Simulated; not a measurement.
# Ge (Fd-3m, 2 atoms in the cell): optical mode 1, singlet against strain, fitted and tested on a withheld row

System: Ge (Fd-3m, 2 atoms in the cell), 2 Ge in the cell. From the study “Ge (Fd-3m, 2 atoms in the cell) under biaxial strain in the (111) plane”.

Method: DFT LDA, scalar-relativistic, plane waves, PAW; PAW set soft_1. Settings shared by all rows: cutoff 420 eV, Gaussian occupations. At strain (%) 1, 2, 3 and 4 the gap on the mesh is under 0.05 eV, where mesh and smearing no longer suit, so these members are left out. These are harmonic frequencies at zero temperature: anharmonic shifts, linewidths and thermal expansion are left out. The PAW files were made for PBE; the program adapts parts of them to the functional of the run, but their partial waves stay those of PBE, an approximation that was not tested in this session. Only the zone centre was solved, so an instability at another wavevector cannot show here. The k mesh is shifted off Γ, so the gap on the mesh misses a band edge that lies there.

Optical modes are counted from below at rest and tracked from member to member by their patterns, and modes that stay within 0.3 cm⁻¹ of each other stand once; labels, where given, are those at rest; members with a gap under 0.05 eV are left out; the edges not held and the atoms are relaxed in each cell; all runs use 12×12×12 k points and Gaussian smearing of 0.015 eV.

Results; the value marked ? is withheld:

```
strain (%)  optical mode 1, singlet (cm⁻¹)
        -4                          306.26
        -3                          302.77
        -2                          299.58
        -1                               ?
         0                          293.91
```

Q: Choose a law, fit it, and give the withheld optical mode 1, singlet (strain = -1 %).

**Law.** A mode that keeps its pattern shifts smoothly with strain, linearly at first; a parabola holds the slope and its change. In symbols, ω = c0 + c1 x + c2 x², x in %, with optical mode 1, singlet in cm⁻¹.

**Fit.** Least squares on 4 rows gives c0 = 293.912, c1 = -2.5721 and c2 = 0.12841.

```csv
strain (%),computed,fit,computed − fit
-4,306.26,306.255,0.005
-3,302.77,302.784,-0.014
-2,299.58,299.570,0.010
0,293.91,293.912,-0.002
```

At zero strain the mode shifts by -2.57 cm⁻¹, or -0.875 %, for each percent of strain.

**Prediction.** At strain = -1 % the law predicts 296.613 cm⁻¹. The computed value is 296.65 cm⁻¹, 0.037 above the prediction (under 0.1 % of it). The row lies between fitted rows, so this is an interpolation.

Wall times in the study that this comes from, which may hold more runs than are used here (LDA, Ge, 2 atoms, cutoff 420 eV), all on 4 threads of Arm Neoverse V2, shared host:

| run | k-mesh | runs | wall time |
| --- | --- | --- | --- |
| cell relaxation | 14×14×14 | 1 | 3.9 s |
| cell relaxation | 12×12×12 | 5 | 5.3 to 7.8 s each |
| DFPT phonons | 12×12×12 | 5 | 15 s each |

[Logs are printed without paths, hosts, clocks, repeated set-up lines and the standing remarks that a program may print on its own settings, such as how far it seeks lower states.]

[Hosts, paths, dates, database ids (printed as entryN), source tags and the programs' standing remarks are cut or masked in the printed files.]
